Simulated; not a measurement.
In doubt: one-shot GW on d or f shells is unsure, so the values of those runs are not to be relied on.

G0W0 rungs for Cs2AgBiBr6 (Fm-3m).

The structure is cubic, space group Fm-3m (No. 225). Conventional cell: a = 11.488 Å, b = 11.488 Å, c = 11.488 Å, α = 90.00°, β = 90.00°, γ = 90.00°. Nearest to Cs lie 12 Br at 4.06 Å. Nearest to Ag lie 6 Br at 2.86 Å. Bi has 6 Br at 2.88 Å nearest. Nearest to Br lie 1 Ag at 2.86 Å and 1 Bi at 2.88 Å and 4 Cs at 4.06 Å. Farther neighbours and most contacts between anions are not listed.

```xyz
10
Lattice="0.0000 5.7441 5.7441 5.7441 0.0000 5.7441 5.7441 5.7441 0.0000" Properties=species:S:1:pos:R:3 pbc="T T T"
Cs    8.6162    8.6162    8.6162
Cs    2.8721    2.8721    2.8721
Ag    5.7441    5.7441    5.7441
Bi    0.0000    0.0000    0.0000
Br    2.8813    5.7441    5.7441
Br    5.7441    5.7441    2.8813
Br    8.6070    5.7441    5.7441
Br    5.7441    2.8813    5.7441
Br    5.7441    8.6070    5.7441
Br    5.7441    5.7441    8.6070
```

The cell and positions are those that the Materials Project relaxed with its own functionals (PBE, PBE+U or r2SCAN), kept fixed. Spin-orbit coupling is left out unless a run names it.

Runs so far (start PBE, PAW set soft_1 files, 2×2×2 mesh). Times are wall times on 1 × NVIDIA H100 80GB HBM3 (shared by 3 runs) with 4 threads of AMD EPYC 7R13 (Zen 3), shared host, good to a factor of about two.

| bands summed | cutoff (eV) | gap on the mesh (eV) | time |
| --- | --- | --- | --- |
| 351 | 50 | 2.251 | 12 s |
| 907 | 100 | 2.297 | 24 s |

**Question.** What should the next rung give, with 1628 bands and screening to 150 eV, and where is the limit?

The error falls about as one over the bands when the cutoff rises with them. A line through the two highest rungs given predicts 2.310 eV; the run gave 2.360 eV, a miss of 0.050 eV, so the law fails here: the steps don't follow it yet. The two highest rungs put the limit near 2.439 eV, the pair below near 2.326 eV; neither can be trusted until a further rung is run.

Gaps are over the mesh's points; an edge off the mesh would be missed. Limits: not at the basis limit; d shell near the gap, gap tends to lie low; no spin-orbit coupling; coarse k mesh.

[Paths, hosts, dates, memory and timing lines, banners, echoed tables and standing remarks are left out of the program output.]

[Logs are printed without paths, hosts, clocks, repeated set-up lines and the standing remarks that a program may print on its own settings, such as how far it seeks lower states.]

[Runs of the session that timed out or met a known fault of the program may be left out.]

[Cells called generated may have been cut or substituted from an entry of the Crystallography Open Database or the Materials Project.]

[Hosts, paths, dates, database ids (printed as entryN), source tags and the programs' standing remarks are cut or masked in the printed files.]
